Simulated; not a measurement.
# Calculated records

## Angle-resolved view of monolayer HfNCl

The cell holds 6 atoms: 2 Cl, 2 Hf and 2 N. Cell: a = 3.565 Å, b = 3.565 Å, c = 21.205 Å, α = 90.0°, β = 90.0°, γ = 120.0°. It derives from HfNCl. How the cell was made: sheets cut from a layered crystal; 1 sheet. Regions: L1, 1 atom (1 Cl); L2, 2 atoms (1 N and 1 Hf); L3, 2 atoms (1 Hf and 1 N); rest, 1 atom (1 Cl). Vacuum lies along c.

```
method                                                                        : DFT, PBEsol, plane-wave PAW, default files, scalar-relativistic
program                                                                       : unnamed code
settings                                                                      : cutoff 420 eV, 12×12×1 k-mesh, Fermi-Dirac occupations, smearing width 0.02 eV, photon energies (21.2, 100, 1486.7, 8047.8) eV, gaussian fwhm 0.45 eV, lorentzian fwhm at zero 0.05 eV, sample temperature 20 K, light unpolarised, analyser angle 54.7 deg from the beam (unpolarised) or the polarisation (linear), emission gaussian fwhm 0.5 eV, emission angle 75 deg from the normal, DOS method Gaussian, spectral half width 0.15 eV, supercell matrix ([1, 0, 0], [0, 1, 0], [0, 0, 1]), paw
cost                                                                          : 1 run, 13 s in all on 4 threads of Arm Neoverse V1, shared host (the runs of this entry)
notes                                                                         : The program’s warnings: gradients without spin orbit. Spin–orbit coupling is left out, which matters for the heavy atoms here. The affinity uses the Kohn–Sham gap, which is too small, so the true affinity is lower and the true ionisation potential usually higher.
ionisation potential                                                          : 6.68 eV
electron affinity (Kohn–Sham)                                                 : 4.34 eV
Hf 5d centre of the filled part above −10 eV, from the plotted curve, layer 3 : -3.04 eV
```

The valence top of monolayer HfNCl lies 6.68 eV below the vacuum and the lowest empty level 4.34 eV. The gap on the path is indirect, from a point between K and Γ to K.

[Logs are printed without paths, hosts, clocks, repeated set-up lines and the standing remarks that a program may print on its own settings, such as how far it seeks lower states.]

[Hosts, paths, dates, database ids (printed as entryN), source tags and the programs' standing remarks are cut or masked in the printed files.]

[Maps of the electrostatic potential energy from the program leave out the sawtooth potential of an applied field or a dipole correction, so their vacuum need not be flat; work functions include it.]
